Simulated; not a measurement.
**Charge state +2 of Rh_Be in Be3N2 (P6_3/mmc)**

How does the lattice of Be3N2 (P6_3/mmc) respond to Rh_Be at charge +2, and which states lie at the filling edge? The model is a cell of 120 host atoms with 1 Be taken out and 1 Rh put in.

Main program and level: unnamed code; plane-wave PAW DFT, PBEsol; relaxation and single points of a defect supercell at fixed charge in a uniform background.

## Step 1: Set-up

The cell holds 120 atoms: 71 Be, 48 N and 1 Rh. Its edges and angles: a = 9.829 Å, b = 9.829 Å, c = 9.710 Å, α = 90.0°, β = 90.0°, γ = 120.0°. It derives from Be3N2 (space group P6_3/mmc). Nearest the centre at fractional (0.500, 0.500, 0.750): Rh106 at 0.00 Å, N118 at 1.64 Å, N119 at 1.64 Å, N30 at 1.64 Å, Be94 at 2.34 Å, Be97 at 2.34 Å, Be9 at 2.34 Å, Be6 at 2.34 Å. The cell carries charge +2.

The host's dielectric constants go in as inputs: (4.54, 4.54, 5.47) for the electrons alone, (11.71, 11.71, 32.82) with the ions, computed on the host (DFPT, PBEsol).

The cell's shortest repeat is 9.7 Å.

The run is spin-polarised, with the moment locked to 5 μB.

## Step 2: Geometry, PBEsol

Each atom starts 0.05 Å or so off its site in a random direction: a symmetric start keeps its symmetry, and would miss off-centre moves and Jahn–Teller distortions. Forces are taken at one point at (¼, ¼, ¼). The cell holds 2 electrons fewer than the neutral one, with a uniform background that keeps it neutral on the whole. The moment is locked at 5 μB to get this spin state; other moments, where tried, are runs of their own.

qp2_M5.relax/input.yaml

```yaml
crystal:
  lattice:
    - [8.51188336, 4.91433815, 0.0]
    - [-8.51188336, 4.91433815, 0.0]
    - [0.0, 0.0, 9.71005664]
  atoms:
    - { symbol: Be, position: [0.0, 0.33333333, 0.07824696] }
    - { symbol: Be, position: [0.16666667, 0.16666667, 0.07824696] }
    - { symbol: Be, position: [0.33333333, 0.0, 0.07824696] }
    - { symbol: Be, position: [0.0, 0.16666667, 0.57824696] }
    - { symbol: Be, position: [0.16666667, 0.0, 0.57824696] }
    - { symbol: Be, position: [0.33333333, 0.33333333, 0.57824696] }
    - { symbol: Be, position: [0.0, 0.16666667, 0.92175304] }
    - { symbol: Be, position: [0.16666667, 0.0, 0.92175304] }
    - { symbol: Be, position: [0.33333333, 0.33333333, 0.92175304] }
    - { symbol: Be, position: [0.0, 0.33333333, 0.42175304] }
    - { symbol: Be, position: [0.16666667, 0.16666667, 0.42175304] }
    - { symbol: Be, position: [0.33333333, 0.0, 0.42175304] }
    - { symbol: Be, position: [0.0, 0.0, 0.25] }
    - { symbol: Be, position: [0.16666667, 0.33333333, 0.25] }
    - { symbol: Be, position: [0.33333333, 0.16666667, 0.25] }
    - { symbol: Be, position: [0.0, 0.0, 0.75] }
    - { symbol: Be, position: [0.16666667, 0.33333333, 0.75] }
    - { symbol: Be, position: [0.33333333, 0.16666667, 0.75] }
    - { symbol: "N", position: [0.0, 0.0, 0.0] }
    - { symbol: "N", position: [0.16666667, 0.33333333, 0.0] }
    - { symbol: "N", position: [0.33333333, 0.16666667, 0.0] }
    - { symbol: "N", position: [0.0, 0.0, 0.5] }
    - { symbol: "N", position: [0.16666667, 0.33333333, 0.5] }
    - { symbol: "N", position: [0.33333333, 0.16666667, 0.5] }
    - { symbol: "N", position: [0.0, 0.33333333, 0.25] }
    - { symbol: "N", position: [0.16666667, 0.16666667, 0.25] }
    - { symbol: "N", position: [0.33333333, 0.0, 0.25] }
    - { symbol: "N", position: [0.0, 0.16666667, 0.75] }
    - { symbol: "N", position: [0.16666667, 0.0, 0.75] }
    - { symbol: "N", position: [0.33333333, 0.33333333, 0.75] }
    - { symbol: Be, position: [0.0, 0.83333333, 0.07824696] }
    - { symbol: Be, position: [0.16666667, 0.66666667, 0.07824696] }
    - { symbol: Be, position: [0.33333333, 0.5, 0.07824696] }
    - { symbol: Be, position: [0.0, 0.66666667, 0.57824696] }
    - { symbol: Be, position: [0.16666667, 0.5, 0.57824696] }
    - { symbol: Be, position: [0.33333333, 0.83333333, 0.57824696] }
    - { symbol: Be, position: [0.0, 0.66666667, 0.92175304] }
    - { symbol: Be, position: [0.16666667, 0.5, 0.92175304] }
    - { symbol: Be, position: [0.33333333, 0.83333333, 0.92175304] }
    - { symbol: Be, position: [0.0, 0.83333333, 0.42175304] }
    - { symbol: Be, position: [0.16666667, 0.66666667, 0.42175304] }
    - { symbol: Be, position: [0.33333333, 0.5, 0.42175304] }
    - { symbol: Be, position: [0.0, 0.5, 0.25] }
    - { symbol: Be, position: [0.16666667, 0.83333333, 0.25] }
    - { symbol: Be, position: [0.33333333, 0.66666667, 0.25] }
    - { symbol: Be, position: [0.0, 0.5, 0.75] }
    - { symbol: Be, position: [0.16666667, 0.83333333, 0.75] }
    - { symbol: Be, position: [0.33333333, 0.66666667, 0.75] }
    - { symbol: "N", position: [0.0, 0.5, 0.0] }
    - { symbol: "N", position: [0.16666667, 0.83333333, 0.0] }
    - { symbol: "N", position: [0.33333333, 0.66666667, 0.0] }
    - { symbol: "N", position: [0.0, 0.5, 0.5] }
    - { symbol: "N", position: [0.16666667, 0.83333333, 0.5] }
    - { symbol: "N", position: [0.33333333, 0.66666667, 0.5] }
    - { symbol: "N", position: [0.0, 0.83333333, 0.25] }
    - { symbol: "N", position: [0.16666667, 0.66666667, 0.25] }
    - { symbol: "N", position: [0.33333333, 0.5, 0.25] }
    - { symbol: "N", position: [0.0, 0.66666667, 0.75] }
    - { symbol: "N", position: [0.16666667, 0.5, 0.75] }
    - { symbol: "N", position: [0.33333333, 0.83333333, 0.75] }
    - { symbol: Be, position: [0.5, 0.33333333, 0.07824696] }
    - { symbol: Be, position: [0.66666667, 0.16666667, 0.07824696] }
    - { symbol: Be, position: [0.83333333, 0.0, 0.07824696] }
    - { symbol: Be, position: [0.5, 0.16666667, 0.57824696] }
    - { symbol: Be, position: [0.66666667, 0.0, 0.57824696] }
    - { symbol: Be, position: [0.83333333, 0.33333333, 0.57824696] }
    - { symbol: Be, position: [0.5, 0.16666667, 0.92175304] }
    - { symbol: Be, position: [0.66666667, 0.0, 0.92175304] }
    - { symbol: Be, position: [0.83333333, 0.33333333, 0.92175304] }
    - { symbol: Be, position: [0.5, 0.33333333, 0.42175304] }
    - { symbol: Be, position: [0.66666667, 0.16666667, 0.42175304] }
    - { symbol: Be, position: [0.83333333, 0.0, 0.42175304] }
    - { symbol: Be, position: [0.5, 0.0, 0.25] }
    - { symbol: Be, position: [0.66666667, 0.33333333, 0.25] }
    - { symbol: Be, position: [0.83333333, 0.16666667, 0.25] }
    - { symbol: Be, position: [0.5, 0.0, 0.75] }
    - { symbol: Be, position: [0.66666667, 0.33333333, 0.75] }
    - { symbol: Be, position: [0.83333333, 0.16666667, 0.75] }
    - { symbol: "N", position: [0.5, 0.0, 0.0] }
    - { symbol: "N", position: [0.66666667, 0.33333333, 0.0] }
    - { symbol: "N", position: [0.83333333, 0.16666667, 0.0] }
    - { symbol: "N", position: [0.5, 0.0, 0.5] }
    - { symbol: "N", position: [0.66666667, 0.33333333, 0.5] }
    - { symbol: "N", position: [0.83333333, 0.16666667, 0.5] }
    - { symbol: "N", position: [0.5, 0.33333333, 0.25] }
    - { symbol: "N", position: [0.66666667, 0.16666667, 0.25] }
    - { symbol: "N", position: [0.83333333, 0.0, 0.25] }
    - { symbol: "N", position: [0.5, 0.16666667, 0.75] }
    - { symbol: "N", position: [0.66666667, 0.0, 0.75] }
    - { symbol: "N", position: [0.83333333, 0.33333333, 0.75] }
    - { symbol: Be, position: [0.5, 0.83333333, 0.07824696] }
    - { symbol: Be, position: [0.66666667, 0.66666667, 0.07824696] }
    - { symbol: Be, position: [0.83333333, 0.5, 0.07824696] }
    - { symbol: Be, position: [0.5, 0.66666667, 0.57824696] }
    - { symbol: Be, position: [0.66666667, 0.5, 0.57824696] }
    - { symbol: Be, position: [0.83333333, 0.83333333, 0.57824696] }
    - { symbol: Be, position: [0.5, 0.66666667, 0.92175304] }
    - { symbol: Be, position: [0.66666667, 0.5, 0.92175304] }
    - { symbol: Be, position: [0.83333333, 0.83333333, 0.92175304] }
    - { symbol: Be, position: [0.5, 0.83333333, 0.42175304] }
    - { symbol: Be, position: [0.66666667, 0.66666667, 0.42175304] }
    - { symbol: Be, position: [0.83333333, 0.5, 0.42175304] }
    - { symbol: Be, position: [0.5, 0.5, 0.25] }
    - { symbol: Be, position: [0.66666667, 0.83333333, 0.25] }
    - { symbol: Be, position: [0.83333333, 0.66666667, 0.25] }
    - { symbol: Rh, position: [0.5, 0.5, 0.75], spin: 5.0 }
    - { symbol: Be, position: [0.66666667, 0.83333333, 0.75] }
    - { symbol: Be, position: [0.83333333, 0.66666667, 0.75] }
    - { symbol: "N", position: [0.5, 0.5, 0.0] }
    - { symbol: "N", position: [0.66666667, 0.83333333, 0.0] }
    - { symbol: "N", position: [0.83333333, 0.66666667, 0.0] }
    - { symbol: "N", position: [0.5, 0.5, 0.5] }
    - { symbol: "N", position: [0.66666667, 0.83333333, 0.5] }
    - { symbol: "N", position: [0.83333333, 0.66666667, 0.5] }
    - { symbol: "N", position: [0.5, 0.83333333, 0.25] }
    - { symbol: "N", position: [0.66666667, 0.66666667, 0.25] }
    - { symbol: "N", position: [0.83333333, 0.5, 0.25] }
    - { symbol: "N", position: [0.5, 0.66666667, 0.75] }
    - { symbol: "N", position: [0.66666667, 0.5, 0.75] }
    - { symbol: "N", position: [0.83333333, 0.83333333, 0.75] }
  host:
    repeats: [2, 2, 1]
    atoms:
      - { symbol: Be, position: [0.0, 0.66666667, 0.07824696] }
      - { symbol: Be, position: [0.33333333, 0.33333333, 0.07824696] }
      # ... 28 more atoms of the perfect host
total_charge: 2
basis:
  ecutwfc: 420
  xc_grid: 2
hamiltonian:
  xc: pbesol
kpoints:
  mp_grid: { grid: [1, 1, 1], shift: [0.25, 0.25, 0.25] }
magnetization:
  spin_polarized: true
  initial_magnetization: 5
  spin_locking: { lock_magnetization: hard }
scf:
  occupations: { method: fixed }
  max_iter: 80
output:
  forces: true
  charged_corrections:
    epsilon: [4.54, 4.54, 5.47]
    static_epsilon: [11.71, 11.71, 32.82]
    defect_position: [0.5, 0.5, 0.75]
relax:
  f_tol: 0.02
  max_steps: 80
  random_displacement: { amplitude: 0.05, seed: 7001 }
checkpoint:
  write: "../qp2_M5.relax.run"
  compress: false
  write_wavefunctions: true
  write_every: 100000
```

The run is started by

```console
$ dft run input.yaml --threads 8 --pin off --max-ram 22609MiB --backend cpu --events-out ev --progress --plain --runs-dir out
```

Numbers of over 12 decimals in the logs are rounded to 6 here.

The program printed:

```text
[... repeated set-up lines and file paths are left out, and long positions are rounded to six places ...]
Engine: dft, aarch64-unknown-linux-gnu
Pseudopotentials: kind: paw
Pseudopotential: Be, paw, valence charge 2, recommended cutoff 420 eV (normal), Be.paw
Pseudopotential: N, paw, valence charge 5, recommended cutoff 420 eV (normal), N.paw
Pseudopotential: Rh, paw, valence charge 17, recommended cutoff 420 eV (normal), Rh.paw
Functional definition: PBEsol
  exchange = pbesol_x
  correlation = pbesol_c
Crystal: 120 atoms, lattice volume = 812.349 Å³
Basis set: ecut = 420 eV, 15933 PW (Γ), exchange–correlation on 144×144×144 points (8 copies of the dense FFT grid, shifted against one another)
Bands: 321, of which v1, the nominal top of the filled ones, is band 199 counted from 1 (198 counted from 0)
Symmetry: 1 space group operations
k-points: 1
Non-local potential: Be, projectors of the file, l = 0: 2, l = 1: 2, l = 2: 1
Non-local potential: N, projectors of the file, l = 0: 2, l = 1: 2, l = 2: 1
Non-local potential: Rh, projectors of the file, l = 0: 3, l = 1: 2, l = 2: 2, l = 3: 1
PAW form: soft (Blöchl's): semilocal exchange-correlation on the pseudo side does not see the compensation charge
PAW frozen core: Be, regenerated for the run's functional, and the local potential with it (the file was generated under x = pbe(κ = 0.804, μ = 0.219515), c = pbe(β = 0.066725))
PAW frozen core: N, regenerated for the run's functional, and the local potential with it (the file was generated under x = pbe(κ = 0.804, μ = 0.219515), c = pbe(β = 0.066725))
PAW frozen core: Rh, regenerated for the run's functional, and the local potential with it (the file was generated under x = pbe(κ = 0.804, μ = 0.219515), c = pbe(β = 0.066725))
PAW one-centre angular grid: Be, 110 points (default); XC on 64 Gauss nodes
PAW one-centre angular grid: N, 110 points (default); XC on 64 Gauss nodes
PAW one-centre angular grid: Rh, 590 points (default); XC on 64 Gauss nodes
Initial density: superposition of atomic densities (chi_scale 0.1, normalization cell, long waves kept (reshape's long-wave potential 0.23 eV rms))
Starting moments: Σ|m| = 5 μB on 1 of 120 sites
Initial wavefunctions: pseudopotential atomic-orbital guess
Functional: x = pbesol(κ = 0.804, μ = 0.123457), c = pbesol(β = 0.046)
SCF iter   1: F=—  HF=-31099.143887 eV  |F-HF|=—  |Δ(HF+E_count)|=         —  Δρ=6.89e-2 (↑6.89e-2 ↓6.38e-2)  dr2=1.49e2  dr2_m=3.23e0  M=5.000 μB ∫|m|=5.001 μB  β_m=0.30  ethr=3.10e-3  ⟨swp⟩=5.0  Hψ=2368  notcnv=0  defer=234
preconditioner: auto → Resta (q_TF=auto, 2.421 Å⁻¹)  ε∞=3.5  [insulator: Δε(μ)=1.559 eV  Ē_g=16.295 eV  n_scr=198 (ndim 8)  ℏωp=25.7 eV  f_vac=0.000  ε∞_Penn≈3.5]
spin=Collinear: Resta preconditioning applied to the charge; magnetization (m = ρ↑ − ρ↓) channel mixes plain (no charge-response kernel on spin).
SCF iter   2: F=—  HF=-31065.068595 eV  |F-HF|=—  |Δ(HF+E_count)|=    3.41e1  Δρ=3.82e-2 (↑3.67e-2 ↓3.82e-2)  dr2=3.79e1  dr2_m=2.89e0  M=5.000 μB ∫|m|=5.001 μB  β_m=0.44  ethr=3.10e-3  ⟨swp⟩=2.5  Hψ=1063  notcnv=0  defer=235
SCF iter   3: F=—  HF=-31055.710184 eV  |F-HF|=—  |Δ(HF+E_count)|=    9.36e0  Δρ=1.72e-2 (↑1.72e-2 ↓1.36e-2)  dr2=4.42e0  dr2_m=4.78e-1  M=5.000 μB ∫|m|=5.011 μB  β_m=0.53  ethr=3.10e-3  ⟨swp⟩=2.0  Hψ=1066  notcnv=0  defer=235
SCF iter   4: F=—  HF=-31055.746900 eV  |F-HF|=—  |Δ(HF+E_count)|=   3.67e-2  Δρ=2.03e-2 (↑5.32e-3 ↓2.03e-2)  dr2=7.40e0  dr2_m=7.84e-1  M=5.000 μB ∫|m|=5.015 μB  β_m=0.50  ethr=1.11e-3  ⟨swp⟩=2.5  Hψ=933  notcnv=0  defer=240
SCF iter   5: F=—  HF=-31055.480683 eV  |F-HF|=—  |Δ(HF+E_count)|=   2.66e-1  Δρ=7.96e-3 (↑3.00e-3 ↓7.96e-3)  dr2=1.96e0  dr2_m=6.82e-2  M=5.000 μB ∫|m|=5.057 μB  β_m=0.43  ethr=1.11e-3  ⟨swp⟩=2.5  Hψ=1060  notcnv=0  defer=239
SCF iter   6: F=—  HF=-31055.300725 eV  |F-HF|=—  |Δ(HF+E_count)|=   1.80e-1  Δρ=5.47e-3 (↑1.18e-3 ↓5.47e-3)  dr2=7.29e-1  dr2_m=4.36e-2  M=5.000 μB ∫|m|=5.052 μB  β_m=0.61  ethr=4.93e-4  ⟨swp⟩=1.5  Hψ=660  notcnv=0  defer=240
SCF iter   7: F=—  HF=-31055.232006 eV  |F-HF|=—  |Δ(HF+E_count)|=   6.87e-2  Δρ=1.55e-3 (↑3.79e-4 ↓1.55e-3)  dr2=4.26e-2  dr2_m=4.29e-3  M=5.000 μB ∫|m|=5.041 μB  β_m=0.81  ethr=1.84e-4  ⟨swp⟩=2.5  Hψ=428  notcnv=0  defer=241
SCF iter   8: F=—  HF=-31055.233222 eV  |F-HF|=—  |Δ(HF+E_count)|=   1.22e-3  Δρ=1.18e-3 (↑2.39e-4 ↓1.18e-3)  dr2=2.57e-2  dr2_m=2.34e-3  M=5.000 μB ∫|m|=5.039 μB  β_m=0.77  ethr=1.07e-5  ⟨swp⟩=2.0  Hψ=861  notcnv=0  defer=241
SCF iter   9: F=—  HF=-31055.232199 eV  |F-HF|=—  |Δ(HF+E_count)|=   1.02e-3  Δρ=5.24e-4 (↑1.22e-4 ↓5.24e-4)  dr2=7.05e-3  dr2_m=4.31e-4  M=5.000 μB ∫|m|=5.040 μB  β_m=0.70  ethr=6.47e-6  ⟨swp⟩=2.0  Hψ=754  notcnv=0  defer=241
SCF iter  10: F=—  HF=-31055.231709 eV  |F-HF|=—  |Δ(HF+E_count)|=   4.89e-4  Δρ=3.10e-4 (↑5.13e-5 ↓3.10e-4)  dr2=1.14e-3  dr2_m=1.83e-4  M=5.000 μB ∫|m|=5.042 μB  β_m=0.61  ethr=1.77e-6  ⟨swp⟩=2.0  Hψ=754  notcnv=0  defer=240
SCF iter  11: F=—  HF=-31055.231649 eV  |F-HF|=—  |Δ(HF+E_count)|=   6.01e-5  Δρ=1.26e-4 (↑2.16e-5 ↓1.26e-4)  dr2=1.59e-4  dr2_m=3.04e-5  M=5.000 μB ∫|m|=5.042 μB  β_m=0.78  ethr=2.86e-7  ⟨swp⟩=1.5  Hψ=413  notcnv=0  defer=239
[...]
relax step   4: F+E_penalty+E_count = -31064.00654191 eV  Δ(F+E_penalty+E_count) = -2.915e-2 eV  max|allowed force component| = 1.722e-1 eV/Å  Δτ_max = 0.1330 Å  (8 SCF iters, dr2 threshold 2.16e-6 eV, accepted)
relax step   5: F+E_penalty+E_count = -31064.01887899 eV  Δ(F+E_penalty+E_count) = -1.234e-2 eV  max|allowed force component| = 5.225e-2 eV/Å  Δτ_max = 0.0367 Å  (7 SCF iters, dr2 threshold 1.85e-6 eV, accepted)
relax step   6: F+E_penalty+E_count = -31064.02500212 eV  Δ(F+E_penalty+E_count) = -6.123e-3 eV  max|allowed force component| = 1.245e-1 eV/Å  Δτ_max = 0.0600 Å  (9 SCF iters, accepted)
relax step   7: F+E_penalty+E_count = -31064.05434296 eV  Δ(F+E_penalty+E_count) = -2.934e-2 eV  max|allowed force component| = 7.956e-2 eV/Å  Δτ_max = 0.0814 Å  (8 SCF iters, dr2 threshold 1.43e-6 eV, accepted)
relax step   8: F+E_penalty+E_count = -31064.06164213 eV  Δ(F+E_penalty+E_count) = -7.299e-3 eV  max|allowed force component| = 4.927e-2 eV/Å  Δτ_max = 0.0380 Å  (6 SCF iters, dr2 threshold 2.58e-6 eV, accepted)
relax step   9: F+E_penalty+E_count = -31064.06238905 eV  Δ(F+E_penalty+E_count) = -7.469e-4 eV  max|allowed force component| = 8.276e-3 eV/Å  Δτ_max = 0.0059 Å  (6 SCF iters, dr2 threshold 9.31e-7 eV, accepted)
[...]
relax step  10: F+E_penalty+E_count = -31064.06238911 eV  Δ(F+E_penalty+E_count) = -6.937e-8 eV  max|allowed force component| = 8.295e-3 eV/Å  Δτ_max = 0.0000 Å  (2 SCF iters, accepted)
NSCF: frozen V_eff on 1 k-points
the band table was solved once a step of the walk had ended and its energy, with any forces and stress, was formed, with the checks that follow a solve (3309 applications of the Hamiltonian). They found nothing against the state; [...]
SCF converged after 2 iterations
Magnetization: 5.0000 μB (201.0000 up, 196.0000 down)
Absolute magnetization: 5.0594 μB (∫|ρ↑−ρ↓|, with the PAW one-centre terms)
Spin contamination: 0.0065 ħ² per cell (⟨S²⟩ above its minimum at these occupations)
Per-site moments (μB) at R_I (Å): [(0.000453515, 0.685106), (4.968388141464426e-5, 0.678732), (0.000453358, 0.685109), [... 117 left out ...]
Free energy (F): -31064.062389 eV
Harris-Foulkes:  -31064.062389 eV  (|F-HF|=1.06e-8)
Internal energy: -31064.062389 eV  (E = F + TS)
E sigma→0 (E₀):  -31064.062389 eV
Fermi energy:    8.748750 (↑ 9.177346, ↓ 7.981494) eV
--- Per-component energies (eV) ---
  E_band       = 442.151988
  E_kinetic    = 8500.914224
  E_local      = -12891.063825  (includes V_loc(G=0)·N_el)
  E_nonlocal   = 2874.233013
  E_hartree    = 4368.718076
  E_xc         = -4519.340346
  E_vxc        = -5468.309177  (∫ρ·V_xc dr)
  E_paw        = -13486.915863  (= ΣΔE_a)
  E_vpaw       = -1311.065997  (= ΣTr[D̂ρ^β])
  E_aug_tail   = 0.005385  (compensation charges beyond the density's cutoff)
  E_ewald      = -15912.914721
  E_core_change = 2.301668  (= ΣΔE_core)
  E_smearing   = -0.000000  (= −TS)
  E_closure    = 0.000000  (closes the sum)
  E_deformation_potential = 38.031850  (in the stress; not in F)
  Σ components = -31064.062389   (vs F -31064.062389, Δ=0.00e0)
--- Forces (eV/Å), atoms counted from 1 ---
  atom   1  Be     0.00074983     0.00055656    -0.00054444
  atom   2  Be    -0.00047652     0.00077607     0.00081707
  [... 3 atoms left out ...]
  atom   6  Be    -0.00083617    -0.00028888    -0.00343379
  [... 2 atoms left out ...]
  atom   9  Be     0.00069004     0.00816514     0.00191226
  [... 20 atoms left out ...]
  atom  30  N      0.00009014    -0.00347317     0.00011804
  [... 63 atoms left out ...]
  atom  94  Be     0.00234181    -0.00267945    -0.00058149
  atom  95  Be    -0.00213344    -0.00169292    -0.00398149
  [... 1 atom left out ...]
  atom  97  Be    -0.00337879     0.00054907     0.00605025
  atom  98  Be    -0.00182548    -0.00327264     0.00086796
  [... 7 atoms left out ...]
  atom 106  Rh    -0.00427961     0.00131377     0.00792023
  [... 11 atoms left out ...]
  atom 118  N      0.00829484    -0.00458695    -0.00007120
  atom 119  N     -0.00242037    -0.00174394     0.00103273
  [... 1 atom left out ...]
  max |Σ_I F_I| component: 9.51e-5 eV/Å
--- Charged-cell corrections in eV (Makov–Payne, q = +2.000 e, ε = [11.710, 11.710, 32.820]) ---
  F (periodic)     = -31064.062389  (uncorrected; the corrections below are reported, never added to it)
  E_corr1          = +0.497151  (monopole, q²α_M/2ε̄L, of the cell on which ε is isotropic)
  F Makov-Payne    = -31063.565238  (F + E_corr1; no measured alignment; for a localised charge, not one spread in a band: unchecked)
  no potential alignment in this run, which stands beside a crystal: run the host's input off dft write-host-input, and read the two finished runs by dft place-levels (neither reads a slab, a wire or a sheet, whose cell leaves a vacuum)
--- Band table (eV) ---
  k-point 0 ↑: bands = ["-71.5382", "-39.5759", "-39.5382", "-39.4927", [... 313 left out ...] "19.8758", "19.9260", "19.9680", "19.9945"]
  k-point 0 ↓: bands = ["-69.8749", "-37.8481", "-37.8391", "-37.8266", [... 313 left out ...] "19.9375", "19.9524", "20.0127", "20.0478"]
--- Relaxed structure (10 steps of the walk, 10 accepted, 0 SCFs on fresh bases) ---
  F+E_penalty+E_count = -31064.06238911 eV   max|allowed force component| = 8.295e-3 eV/Å
  atoms:
    - { symbol: Be, position: [-0.001149, 0.334835, 0.079478] }
    - { symbol: Be, position: [0.157257, 0.157515, 0.082941] }
    [... 3 atoms left out ...]
    - { symbol: Be, position: [0.329645, 0.329900, 0.573910] }
    [... 2 atoms left out ...]
    - { symbol: Be, position: [0.311964, 0.312251, 0.928871] }
    [... 20 atoms left out ...]
    - { symbol: N, position: [0.304298, 0.304560, 0.749382] }
    [... 63 atoms left out ...]
    - { symbol: Be, position: [0.499669, 0.670486, 0.574324] }
    - { symbol: Be, position: [0.670173, 0.499918, 0.574351] }
    [... 1 atom left out ...]
    - { symbol: Be, position: [0.499919, 0.688171, 0.927962] }
    - { symbol: Be, position: [0.688047, 0.500212, 0.927973] }
    [... 7 atoms left out ...]
    - { symbol: Rh, position: [0.499278, 0.499506, 0.778386] }
    [... 11 atoms left out ...]
    - { symbol: N, position: [0.499739, 0.695290, 0.749589] }
    - { symbol: N, position: [0.695036, 0.500005, 0.749590] }
    [... 1 atom left out ...]
```

It took 3.5 min on 8 threads of Arm Neoverse V2, shared host; peak memory 3.1 GiB.

(Continued in part 2 of 2.)

[Logs are printed without paths, hosts, clocks, repeated set-up lines and the standing remarks that a program may print on its own settings, such as how far it seeks lower states.]

[Hosts, paths, dates, database ids (printed as entryN), source tags and the programs' standing remarks are cut or masked in the printed files.]

[A defect's name tells the site on which it was built; relaxed atoms can leave that site.]

[For some hosts the program warned that the k-mesh of the response run may be too coarse for force constants and the static dielectric constant; such warnings are not shown here.]
